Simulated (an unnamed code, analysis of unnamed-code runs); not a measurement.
# Li2ZnCl4 (Fd-3m): V_Li, q = 0

Aim: the structure, spin and electronic states of V_Li in Li2ZnCl4 (Fd-3m) with charge 0. The model is a cell of 56 host atoms with 1 Li taken out.

Main program and level: unnamed code; plane-wave PAW DFT, PBEsol; relaxation and single points of a defect supercell.

## Step 1: The starting structure

The cell holds 55 atoms: 15 Li, 8 Zn and 32 Cl. Its edges and angles: a = 10.232 Å, b = 10.232 Å, c = 10.232 Å, α = 90.0°, β = 90.0°, γ = 90.0°. It derives from Li2ZnCl4 (space group Fd-3m). Nearest the centre at fractional (0.625, 0.625, 0.625): Cl25 at 2.52 Å, Cl50 at 2.52 Å, Cl47 at 2.52 Å, Cl55 at 2.52 Å, Cl39 at 2.52 Å, Cl43 at 2.52 Å, Li1 at 3.62 Å, Li14 at 3.62 Å.

Known beforehand: the electronic dielectric constant, 3.24, and the static one, 8.04, from a response run on this crystal (DFPT, PBEsol) at that run's own cell.

The cell's shortest repeat is 10.2 Å.

The total moment is held at 1 μB.

## Step 2: Geometry, PBEsol

Each atom starts 0.05 Å or so off its site in a random direction: a symmetric start keeps its symmetry, and would miss off-centre moves and Jahn–Teller distortions. Forces are taken at the zone centre alone. The electron count is odd, so at least one spin is unpaired; this run locks the moment at 1 μB.

q0_M1.relax_smeared/input.yaml reads:

```yaml
crystal:
  lattice:
    - [10.23227833, 0.0, 0.0]
    - [0.0, 10.23227833, 0.0]
    - [0.0, 0.0, 10.23227833]
  atoms:
    - { symbol: Li, position: [0.375, 0.375, 0.625] }
    - { symbol: Li, position: [0.375, 0.875, 0.125] }
    - { symbol: Li, position: [0.875, 0.375, 0.125] }
    - { symbol: Li, position: [0.875, 0.875, 0.625] }
    - { symbol: Li, position: [0.375, 0.125, 0.875] }
    - { symbol: Li, position: [0.375, 0.625, 0.375] }
    - { symbol: Li, position: [0.875, 0.125, 0.375] }
    - { symbol: Li, position: [0.875, 0.625, 0.875] }
    - { symbol: Li, position: [0.125, 0.125, 0.625] }
    - { symbol: Li, position: [0.125, 0.625, 0.125] }
    - { symbol: Li, position: [0.625, 0.125, 0.125] }
    - { symbol: Li, position: [0.625, 0.625, 0.625] }
    - { symbol: Li, position: [0.125, 0.375, 0.875] }
    - { symbol: Li, position: [0.125, 0.875, 0.375] }
    - { symbol: Li, position: [0.625, 0.375, 0.375] }
    - { symbol: Li, position: [0.625, 0.875, 0.875] }
    - { symbol: Zn, position: [0.0, 0.0, 0.0] }
    - { symbol: Zn, position: [0.0, 0.5, 0.5] }
    - { symbol: Zn, position: [0.5, 0.0, 0.5] }
    - { symbol: Zn, position: [0.5, 0.5, 0.0] }
    - { symbol: Zn, position: [0.25, 0.25, 0.25] }
    - { symbol: Zn, position: [0.25, 0.75, 0.75] }
    - { symbol: Zn, position: [0.75, 0.25, 0.75] }
    - { symbol: Zn, position: [0.75, 0.75, 0.25] }
    - { symbol: Cl, position: [0.37837204, 0.12162796, 0.12162796] }
    - { symbol: Cl, position: [0.37837204, 0.62162796, 0.62162796] }
    - { symbol: Cl, position: [0.87837204, 0.12162796, 0.62162796] }
    - { symbol: Cl, position: [0.87837204, 0.62162796, 0.12162796] }
    - { symbol: Cl, position: [0.37162796, 0.37162796, 0.87162796] }
    - { symbol: Cl, position: [0.37162796, 0.87162796, 0.37162796] }
    - { symbol: Cl, position: [0.87162796, 0.37162796, 0.37162796] }
    - { symbol: Cl, position: [0.87162796, 0.87162796, 0.87162796] }
    - { symbol: Cl, position: [0.37837204, 0.37837204, 0.37837204] }
    - { symbol: Cl, position: [0.37837204, 0.87837204, 0.87837204] }
    - { symbol: Cl, position: [0.87837204, 0.37837204, 0.87837204] }
    - { symbol: Cl, position: [0.87837204, 0.87837204, 0.37837204] }
    - { symbol: Cl, position: [0.37162796, 0.12837204, 0.62837204] }
    - { symbol: Cl, position: [0.37162796, 0.62837204, 0.12837204] }
    - { symbol: Cl, position: [0.87162796, 0.12837204, 0.12837204] }
    - { symbol: Cl, position: [0.87162796, 0.62837204, 0.62837204] }
    - { symbol: Cl, position: [0.12837204, 0.37162796, 0.62837204] }
    - { symbol: Cl, position: [0.12837204, 0.87162796, 0.12837204] }
    - { symbol: Cl, position: [0.62837204, 0.37162796, 0.12837204] }
    - { symbol: Cl, position: [0.62837204, 0.87162796, 0.62837204] }
    - { symbol: Cl, position: [0.12837204, 0.12837204, 0.87162796] }
    - { symbol: Cl, position: [0.12837204, 0.62837204, 0.37162796] }
    - { symbol: Cl, position: [0.62837204, 0.12837204, 0.37162796] }
    - { symbol: Cl, position: [0.62837204, 0.62837204, 0.87162796] }
    - { symbol: Cl, position: [0.12162796, 0.37837204, 0.12162796] }
    - { symbol: Cl, position: [0.12162796, 0.87837204, 0.62162796] }
    - { symbol: Cl, position: [0.62162796, 0.37837204, 0.62162796] }
    - { symbol: Cl, position: [0.62162796, 0.87837204, 0.12162796] }
    - { symbol: Cl, position: [0.12162796, 0.12162796, 0.37837204] }
    - { symbol: Cl, position: [0.12162796, 0.62162796, 0.87837204] }
    - { symbol: Cl, position: [0.62162796, 0.12162796, 0.87837204] }
    - { symbol: Cl, position: [0.62162796, 0.62162796, 0.37837204] }
  supercell: [1, 1, 1]
  defects: [{ vacancy: 11 }]
basis:
  ecutwfc: 420
  xc_grid: 2
hamiltonian:
  xc: pbesol
  pseudopotentials: { kind: paw, paw: { folder: soft_1 }, xc_functional: pbe }
kpoints:
  mp_grid: { grid: [1, 1, 1] }
magnetization:
  spin_polarized: true
  initial_magnetization: 1
  spin_locking: { lock_magnetization: hard }
scf:
  occupations: { method: fermi_dirac, width: 0.01 }
  max_iter: 80
output:
  forces: true
  charged_corrections: { epsilon: 3.24, static_epsilon: 8.04 }
relax:
  f_tol: 0.01
  max_steps: 80
  random_displacement: { amplitude: 0.05, seed: 4503 }
checkpoint:
  write: "../q0_M1.relax_smeared.run"
  compress: false
  write_wavefunctions: true
  write_every: 100000
```

Run with:

```sh
$ dft run input.yaml --threads 4 --pin off --max-ram 7536MiB --backend cpu --events-out ev --progress --plain --runs-dir out
```

Numbers of over 12 decimals in the logs are rounded to 6 here.

The log of the run:

```text
[... repeated set-up lines and file paths are left out, and long positions are rounded to six places ...]
Engine: dft, aarch64-unknown-linux-gnu
Pseudopotentials: kind: paw
Pseudopotential: Li, paw, valence charge 3, recommended cutoff 420 eV (normal), soft_1/Li.paw
Pseudopotential: Zn, paw, valence charge 12, recommended cutoff 420 eV (normal), soft_1/Zn.paw
Pseudopotential: Cl, paw, valence charge 7, recommended cutoff 420 eV (normal), soft_1/Cl.paw
Functional definition: PBEsol
  exchange = pbesol_x
  correlation = pbesol_c
Crystal: 55 atoms, lattice volume = 1071.315 Å³
Basis set: ecut = 420 eV, 20863 PW (Γ), exchange–correlation on 144×144×144 points (8 copies of the dense FFT grid, shifted against one another)
Bands: 238, of which v1, the nominal top of the filled ones, is band 183 counted from 1 (182 counted from 0)
Symmetry: 1 space group operations
k-points: 1
Non-local potential: Li, projectors of the file, l = 0: 3, l = 1: 2, l = 2: 1
Non-local potential: Zn, projectors of the file, l = 0: 2, l = 1: 2, l = 2: 3, l = 3: 1
Non-local potential: Cl, projectors of the file, l = 0: 2, l = 1: 2, l = 2: 1
PAW form: soft (Blöchl's): semilocal exchange-correlation on the pseudo side does not see the compensation charge
PAW frozen core: Zn, regenerated for the run's functional, and the local potential with it (the file was generated under x = pbe(κ = 0.804, μ = 0.219515), c = pbe(β = 0.066725))
PAW frozen core: Cl, regenerated for the run's functional, and the local potential with it (the file was generated under x = pbe(κ = 0.804, μ = 0.219515), c = pbe(β = 0.066725))
PAW one-centre angular grid: Li, 110 points (default); XC on 64 Gauss nodes
PAW one-centre angular grid: Zn, 590 points (default); XC on 64 Gauss nodes
PAW one-centre angular grid: Cl, 110 points (default); XC on 64 Gauss nodes
Initial density: superposition of atomic densities (chi_scale 0.1, normalization cell, long waves kept (reshape's long-wave potential 0.22 eV rms))
Starting moments: Σ|m| = 1 μB on 55 of 55 sites
Initial wavefunctions: pseudopotential atomic-orbital guess
Functional: x = pbesol(κ = 0.804, μ = 0.123457), c = pbesol(β = 0.046)
SCF iter   1: F=—  HF=-63336.127384 eV  |F-HF|=—  |Δ(HF+E_count)|=         —  Δρ=4.35e-2 (↑4.12e-2 ↓4.35e-2)  dr2=5.10e1  dr2_m=1.31e-1  M=1.000 μB ∫|m|=1.021 μB  β_m=0.30  ethr=3.10e-3  ⟨swp⟩=7.0  Hψ=2242  notcnv=0  defer=78
preconditioner: auto → Resta (q_TF=auto, 2.280 Å⁻¹)  ε∞=3.3  [insulator: Δε(μ)=0.068 eV  Ē_g=13.546 eV  σ=0.010 eV  W_gap=0.94  n_scr=202 (ndim 8)  ℏωp=20.8 eV  f_vac=0.001  D(μ)=6.22/eV (n_scr^D=18)  ε∞_Penn≈3.3]
spin=Collinear: Resta preconditioning applied to the charge; magnetization (m = ρ↑ − ρ↓) channel mixes plain (no charge-response kernel on spin).
SCF iter   2: F=—  HF=-63322.266794 eV  |F-HF|=—  |Δ(HF+E_count)|=    1.39e1  Δρ=2.07e-2 (↑1.85e-2 ↓2.07e-2)  dr2=1.32e1  dr2_m=9.95e-2  M=1.000 μB ∫|m|=1.033 μB  β_m=0.40  ethr=3.10e-3  ⟨swp⟩=3.0  Hψ=852  notcnv=0  defer=94
SCF iter   3: F=—  HF=-63318.589304 eV  |F-HF|=—  |Δ(HF+E_count)|=    3.68e0  Δρ=9.87e-3 (↑4.88e-3 ↓9.87e-3)  dr2=3.39e0  dr2_m=1.51e-1  M=1.000 μB ∫|m|=1.064 μB  β_m=0.42  ethr=3.10e-3  ⟨swp⟩=3.0  Hψ=682  notcnv=0  defer=94
SCF iter   4: F=—  HF=-63318.162777 eV  |F-HF|=—  |Δ(HF+E_count)|=   4.27e-1  Δρ=7.67e-3 (↑2.85e-3 ↓7.67e-3)  dr2=1.91e0  dr2_m=1.15e-1  M=1.000 μB ∫|m|=1.075 μB  β_m=0.48  ethr=9.29e-4  ⟨swp⟩=4.0  Hψ=870  notcnv=0  defer=94
SCF iter   5: F=—  HF=-63318.203564 eV  |F-HF|=—  |Δ(HF+E_count)|=   4.08e-2  Δρ=5.03e-3 (↑2.00e-3 ↓5.03e-3)  dr2=8.46e-1  dr2_m=4.29e-2  M=1.000 μB ∫|m|=1.059 μB  β_m=0.45  ethr=5.23e-4  ⟨swp⟩=3.5  Hψ=727  notcnv=0  defer=94
SCF iter   6: F=—  HF=-63318.211882 eV  |F-HF|=—  |Δ(HF+E_count)|=   8.32e-3  Δρ=4.50e-3 (↑1.50e-3 ↓4.50e-3)  dr2=5.74e-1  dr2_m=4.33e-2  M=1.000 μB ∫|m|=1.064 μB  β_m=0.71  ethr=2.32e-4  ⟨swp⟩=2.5  Hψ=565  notcnv=0  defer=94
SCF iter   7: F=—  HF=-63318.383635 eV  |F-HF|=—  |Δ(HF+E_count)|=   1.72e-1  Δρ=6.94e-3 (↑1.14e-3 ↓6.94e-3)  dr2=1.39e0  dr2_m=1.06e-1  M=1.000 μB ∫|m|=1.093 μB  β_m=0.53  ethr=1.57e-4  ⟨swp⟩=3.5  Hψ=722  notcnv=0  defer=94
SCF iter   8: F=—  HF=-63318.329216 eV  |F-HF|=—  |Δ(HF+E_count)|=   5.44e-2  Δρ=6.46e-3 (↑4.03e-4 ↓6.46e-3)  dr2=1.16e0  dr2_m=9.90e-2  M=1.000 μB ∫|m|=1.095 μB  β_m=0.46  ethr=1.57e-4  ⟨swp⟩=2.0  Hψ=485  notcnv=0  defer=94
SCF iter   9: F=—  HF=-63318.289254 eV  |F-HF|=—  |Δ(HF+E_count)|=   4.00e-2  Δρ=5.09e-3 (↑3.64e-4 ↓5.09e-3)  dr2=7.11e-1  dr2_m=6.13e-2  M=1.000 μB ∫|m|=1.083 μB  β_m=0.73  ethr=1.57e-4  ⟨swp⟩=1.0  Hψ=465  notcnv=0  defer=94
SCF iter  10: F=—  HF=-63318.239048 eV  |F-HF|=—  |Δ(HF+E_count)|=   5.02e-2  Δρ=4.10e-3 (↑2.81e-4 ↓4.10e-3)  dr2=4.76e-1  dr2_m=3.97e-2  M=1.000 μB ∫|m|=1.063 μB  β_m=0.51  ethr=1.57e-4  ⟨swp⟩=3.0  Hψ=422  notcnv=0  defer=94
SCF iter  11: F=—  HF=-63318.225966 eV  |F-HF|=—  |Δ(HF+E_count)|=   1.31e-2  Δρ=1.77e-3 (↑2.12e-4 ↓1.77e-3)  dr2=8.05e-2  dr2_m=7.43e-3  M=1.000 μB ∫|m|=1.053 μB  β_m=0.50  ethr=1.31e-4  ⟨swp⟩=1.0  Hψ=382  notcnv=0  defer=94
SCF iter  12: F=—  HF=-63318.227184 eV  |F-HF|=—  |Δ(HF+E_count)|=   1.22e-3  Δρ=2.03e-3 (↑1.56e-4 ↓2.03e-3)  dr2=1.15e-1  dr2_m=9.55e-3  M=1.000 μB ∫|m|=1.054 μB  β_m=0.44  ethr=2.21e-5  ⟨swp⟩=2.5  Hψ=483  notcnv=0  defer=94
SCF iter  13: F=—  HF=-63318.226219 eV  |F-HF|=—  |Δ(HF+E_count)|=   9.65e-4  Δρ=1.71e-3 (↑1.13e-4 ↓1.71e-3)  dr2=7.87e-2  dr2_m=7.14e-3  M=1.000 μB ∫|m|=1.052 μB  β_m=0.44  ethr=2.21e-5  ⟨swp⟩=2.0  Hψ=408  notcnv=0  defer=94
SCF iter  14: F=—  HF=-63318.223533 eV  |F-HF|=—  |Δ(HF+E_count)|=   2.69e-3  Δρ=6.91e-4 (↑7.53e-5 ↓6.91e-4)  dr2=1.34e-2  dr2_m=1.13e-3  M=1.000 μB ∫|m|=1.051 μB  β_m=0.39  ethr=2.16e-5  ⟨swp⟩=1.5  Hψ=384  notcnv=0  defer=94
SCF iter  15: F=—  HF=-63318.223167 eV  |F-HF|=—  |Δ(HF+E_count)|=   3.66e-4  Δρ=3.33e-4 (↑4.43e-5 ↓3.33e-4)  dr2=3.00e-3  dr2_m=2.62e-4  M=1.000 μB ∫|m|=1.051 μB  β_m=0.57  ethr=3.66e-6  ⟨swp⟩=1.5  Hψ=466  notcnv=0  defer=94
SCF iter  16: F=—  HF=-63318.223144 eV  |F-HF|=—  |Δ(HF+E_count)|=   2.32e-5  Δρ=3.26e-4 (↑2.52e-5 ↓3.26e-4)  dr2=3.11e-3  dr2_m=2.55e-4  M=1.000 μB ∫|m|=1.051 μB  β_m=0.38  ethr=8.21e-7  ⟨swp⟩=1.0  Hψ=382  notcnv=0  defer=94
SCF iter  17: F=—  HF=-63318.223077 eV  |F-HF|=—  |Δ(HF+E_count)|=   6.71e-5  Δρ=1.57e-4 (↑1.27e-5 ↓1.57e-4)  dr2=6.62e-4  dr2_m=5.82e-5  M=1.000 μB ∫|m|=1.051 μB  β_m=0.39  ethr=8.21e-7  ⟨swp⟩=1.0  Hψ=382  notcnv=0  defer=94
SCF iter  18: F=—  HF=-63318.223986 eV  |F-HF|=—  |Δ(HF+E_count)|=   9.09e-4  Δρ=3.21e-5 (↑7.62e-6 ↓3.21e-5)  dr2=2.34e-5  dr2_m=2.56e-6  M=1.000 μB ∫|m|=1.051 μB  β_m=0.55  ethr=1.81e-7  ⟨swp⟩=1.0  Hψ=382  notcnv=0  defer=94
SCF iter  19: F=—  HF=-63318.223985 eV  |F-HF|=—  |Δ(HF+E_count)|=   8.05e-7  Δρ=1.04e-5 (↑2.96e-6 ↓1.04e-5)  dr2=3.12e-6  dr2_m=2.32e-7  M=1.000 μB ∫|m|=1.051 μB  β_m=0.49  ethr=6.41e-9  ⟨swp⟩=2.0  Hψ=483  notcnv=0  defer=94
SCF iter  20: F=—  HF=-63318.223985 eV  |F-HF|=—  |Δ(HF+E_count)|=   3.80e-8  Δρ=7.08e-6 (↑1.84e-6 ↓7.08e-6)  dr2=1.21e-6  dr2_m=1.31e-7  M=1.000 μB ∫|m|=1.051 μB  β_m=0.51  ethr=6.85e-10  ⟨swp⟩=3.0  Hψ=1125  notcnv=0
SCF iter  21: F=—  HF=-63318.223985 eV  |F-HF|=—  |Δ(HF+E_count)|=   6.48e-9  Δρ=4.21e-6 (↑9.92e-7 ↓4.21e-6)  dr2=4.78e-7  dr2_m=4.52e-8  M=1.000 μB ∫|m|=1.051 μB  β_m=0.49  ethr=3.32e-10  ⟨swp⟩=3.0  Hψ=1040  notcnv=0
SCF iter  22: F=—  HF=-63318.223985 eV  |F-HF|=—  |Δ(HF+E_count)|=   2.17e-8  Δρ=4.04e-6 (↑5.77e-7 ↓4.04e-6)  dr2=4.85e-7  dr2_m=3.82e-8  M=1.000 μB ∫|m|=1.051 μB  β_m=0.38  ethr=1.31e-10  ⟨swp⟩=2.5  Hψ=791  notcnv=0
SCF iter  23: F=-63318.223985 eV  HF=-63318.223985 eV  |F-HF|=5.75e-9  |Δ(HF+E_count)|=   5.31e-9  Δρ=5.72e-7 (↑2.24e-7 ↓5.72e-7)  dr2=1.13e-8  dr2_m=6.89e-10  M=1.000 μB ∫|m|=1.051 μB  ethr=1.31e-10  ⟨swp⟩=2.0  Hψ=837  notcnv=0
SCF 1 converged in 23 iterations: F = -63318.223985 eV  dr2 = 1.13e-8
  greatest PAW one-centre occupation: 1.000 electrons in one spin orbital (limit 2), on the Li atom at site 5 (counted from 0), in its partial waves of l = 0
relax step   1: F+E_penalty+E_count = -63318.22398478 eV  Δ(F+E_penalty+E_count) = +0.000e0 eV  max|allowed force component| = 5.215e-1 eV/Å  Δτ_max = 0.0000 Å  (23 SCF iters, dr2 threshold 2.50e-6 eV, accepted)
[... the SCF cycles and remarks between the steps are left out from here to the last step ...]
relax step   2: F+E_penalty+E_count = -63318.47481748 eV  Δ(F+E_penalty+E_count) = -2.508e-1 eV  max|allowed force component| = 3.584e-1 eV/Å  Δτ_max = 0.1112 Å  (11 SCF iters, dr2 threshold 1.70e-5 eV, accepted)
relax step   3: F+E_penalty+E_count = -63318.58555954 eV  Δ(F+E_penalty+E_count) = -1.107e-1 eV  max|allowed force component| = 4.228e-2 eV/Å  Δτ_max = 0.0846 Å  (11 SCF iters, dr2 threshold 8.03e-6 eV, accepted)
relax step   4: F+E_penalty+E_count = -63318.58879446 eV  Δ(F+E_penalty+E_count) = -3.235e-3 eV  max|allowed force component| = 4.582e-3 eV/Å  Δτ_max = 0.0174 Å  (14 SCF iters, dr2 threshold 1.12e-7 eV, accepted)
iter 1 solved again at ethr=1.00e-12 eV; its pass at ethr=3.10e-3 eV (dr2=1.25e-9 eV) is discarded
SCF iter   1: F=—  HF=-63318.588794 eV  |F-HF|=—  |Δ(HF+E_count)|=         —  Δρ=2.02e-7 (↑3.85e-8 ↓2.02e-7)  dr2=1.19e-9  dr2_m=8.82e-11  M=1.000 μB ∫|m|=1.063 μB  β_m=0.30  ethr=1.00e-12  ⟨swp⟩=3.0  Hψ=1708  notcnv=0  defer=94
SCF iter   2: F=-63318.588794 eV  HF=-63318.588794 eV  |F-HF|=5.31e-10  |Δ(HF+E_count)|=  4.37e-11  Δρ=1.60e-7 (↑2.47e-8 ↓1.60e-7)  dr2=6.42e-10  dr2_m=6.81e-11  M=1.000 μB ∫|m|=1.063 μB  ethr=1.00e-12  ⟨swp⟩=2.0  Hψ=547  notcnv=0
SCF 5 converged in 2 iterations: F = -63318.588794 eV  dr2 = 6.42e-10
relax step   5: F+E_penalty+E_count = -63318.58879446 eV  Δ(F+E_penalty+E_count) = -4.075e-10 eV  max|allowed force component| = 4.584e-3 eV/Å  Δτ_max = 0.0000 Å  (2 SCF iters, accepted)
NSCF: frozen V_eff on 1 k-points
the band table was solved once a step of the walk had ended and its energy, with any forces and stress, was formed, with the checks that follow a solve (2579 applications of the Hamiltonian). They found nothing against the state; [...]
SCF converged after 2 iterations
Magnetization: 1.0000 μB (183.0000 up, 182.0000 down)
Absolute magnetization: 1.0638 μB (∫|ρ↑−ρ↓|, with the PAW one-centre terms)
Spin contamination: 0.0003 ħ² per cell (⟨S²⟩ above its minimum at these occupations)
Per-site moments (μB) at R_I (Å): [(0.00026107, 1.023220), (9.043338164312247e-5, 1.038051), (8.812811039596472e-5, 1.038822), [... 52 left out ...]
Free energy (F): -63318.588794 eV
Harris-Foulkes:  -63318.588794 eV  (|F-HF|=5.31e-10)
Internal energy: -63318.584369 eV  (E = F + TS)
E sigma→0 (E₀):  -63318.586582 eV
Entropy (-TS):   -0.004425 eV (-0.080 meV/atom)
Fermi energy:    2.151189 (↑ 4.206776, ↓ 2.150339) eV
--- Per-component energies (eV) ---
  E_band       = -2067.360866
  E_kinetic    = 6308.726594
  E_local      = -28240.730778  (includes V_loc(G=0)·N_el)
  E_nonlocal   = 7312.183223
  E_hartree    = 10287.858669
  E_xc         = -4156.840964
  E_vxc        = -4293.879916  (∫ρ·V_xc dr)
  E_paw        = -35767.244883  (= ΣΔE_a)
  E_vpaw       = -3729.382682  (= ΣTr[D̂ρ^β])
  E_aug_tail   = 0.005349  (compensation charges beyond the density's cutoff)
  E_ewald      = -19071.430257
  E_core_change = 8.888677  (= ΣΔE_core)
  E_smearing   = -0.004425  (= −TS)
  E_closure    = 0.000000  (closes the sum)
  Σ components = -63318.588794   (vs F -63318.588794, Δ=0.00e0)
--- Forces (eV/Å), atoms counted from 1 ---
  atom   1  Li    -0.00147018     0.00192275     0.00182090
  atom   2  Li    -0.00010460    -0.00059844     0.00208933
  [... 3 atoms left out ...]
  atom   6  Li    -0.00100054     0.00135541     0.00232413
  [... 7 atoms left out ...]
  atom  14  Li     0.00265845    -0.00032802    -0.00102534
  atom  15  Li    -0.00186564     0.00004582    -0.00117222
  [... 9 atoms left out ...]
  atom  25  Cl     0.00053728    -0.00237780     0.00059993
  [... 13 atoms left out ...]
  atom  39  Cl    -0.00131673    -0.00049332    -0.00106129
  [... 3 atoms left out ...]
  atom  43  Cl     0.00077433    -0.00212648    -0.00040957
  [... 3 atoms left out ...]
  atom  47  Cl    -0.00027002     0.00179737    -0.00037222
  [... 2 atoms left out ...]
  atom  50  Cl     0.00026030     0.00458360    -0.00124498
  [... 4 atoms left out ...]
  atom  55  Cl     0.00010953    -0.00146818     0.00241882
  max |Σ_I F_I| component: 1.88e-5 eV/Å
--- Band table (eV) ---
  k-point 0 ↑: bands = ["-40.8390", "-40.8389", "-40.8384", "-40.8381", [... 230 left out ...] "11.8701", "11.8812", "11.9039", "11.9053"]
  k-point 0 ↓: bands = ["-40.8391", "-40.8390", "-40.8385", "-40.8382", [... 230 left out ...] "11.8804", "11.8927", "11.9123", "11.9141"]
--- Relaxed structure (5 steps of the walk, 5 accepted, 0 SCFs on fresh bases) ---
  F+E_penalty+E_count = -63318.58879446 eV   max|allowed force component| = 4.584e-3 eV/Å
  atoms:
    - { symbol: Li, position: [0.382431, 0.383016, 0.630974] }
    - { symbol: Li, position: [0.374829, 0.875560, 0.125063] }
    [... 3 atoms left out ...]
    - { symbol: Li, position: [0.382498, 0.631415, 0.382461] }
    [... 7 atoms left out ...]
    - { symbol: Li, position: [0.630503, 0.383153, 0.382880] }
    - { symbol: Li, position: [0.619184, 0.867961, 0.867891] }
    [... 9 atoms left out ...]
    - { symbol: Cl, position: [0.377120, 0.625775, 0.625166] }
    [... 13 atoms left out ...]
    - { symbol: Cl, position: [0.872623, 0.625581, 0.625270] }
    [... 3 atoms left out ...]
    - { symbol: Cl, position: [0.624734, 0.873409, 0.625312] }
    [... 3 atoms left out ...]
    - { symbol: Cl, position: [0.624855, 0.625444, 0.872872] }
    [... 2 atoms left out ...]
    - { symbol: Cl, position: [0.624726, 0.377605, 0.625261] }
    [... 4 atoms left out ...]
    - { symbol: Cl, position: [0.624821, 0.625636, 0.377470] }
```

Elapsed: 69 s, on 4 threads of Arm Neoverse V2, shared host; peak memory 1.7 GiB.

The steps of the relaxation:

```csv
step,energy less that of the first step (eV),largest force component (eV/Å)
1,0.0000,0.5215
2,-0.2508,0.3584
3,-0.3616,0.0423
4,-0.3648,0.0046
5,-0.3648,0.0046
```

The atoms that moved most (Å, from the sites as typed, ahead of the random displacement, the mean shift of all atoms taken out):

```csv
atom,dx,dy,dz,length
Li8,-0.076,-0.060,-0.079,0.125
Li4,-0.077,-0.079,-0.060,0.125
Li14,0.058,0.077,0.078,0.124
Li1,0.078,0.076,0.058,0.124
Li6,0.079,0.060,0.074,0.123
Li15,-0.058,-0.078,-0.076,0.123
Cl55,0.035,0.035,-0.012,0.051
Cl25,-0.011,0.036,0.033,0.051
```

The largest force component ends at 0.0046 eV/Å, within the tolerance of 0.01 eV/Å. The energy fell by 0.36 eV, counted from the randomly displaced start.

The atoms nearest to the centre after the run:

```csv
atom,distance (Å)
Cl50,2.531
Cl55,2.533
Cl39,2.534
Cl47,2.536
Cl25,2.536
Cl43,2.542
Li14,3.502
Li1,3.506
Li8,3.509
Li6,3.510
Li4,3.511
Li15,3.516
```

(Part 1 of 3 ends here.)

[Logs are printed without paths, hosts, clocks, repeated set-up lines and the standing remarks that a program may print on its own settings, such as how far it seeks lower states.]

[Hosts, paths, dates, database ids (printed as entryN), source tags and the programs' standing remarks are cut or masked in the printed files.]

[A defect's name tells the site on which it was built; relaxed atoms can leave that site.]

[For some hosts the program warned that the k-mesh of the response run may be too coarse for force constants and the static dielectric constant; such warnings are not shown here.]
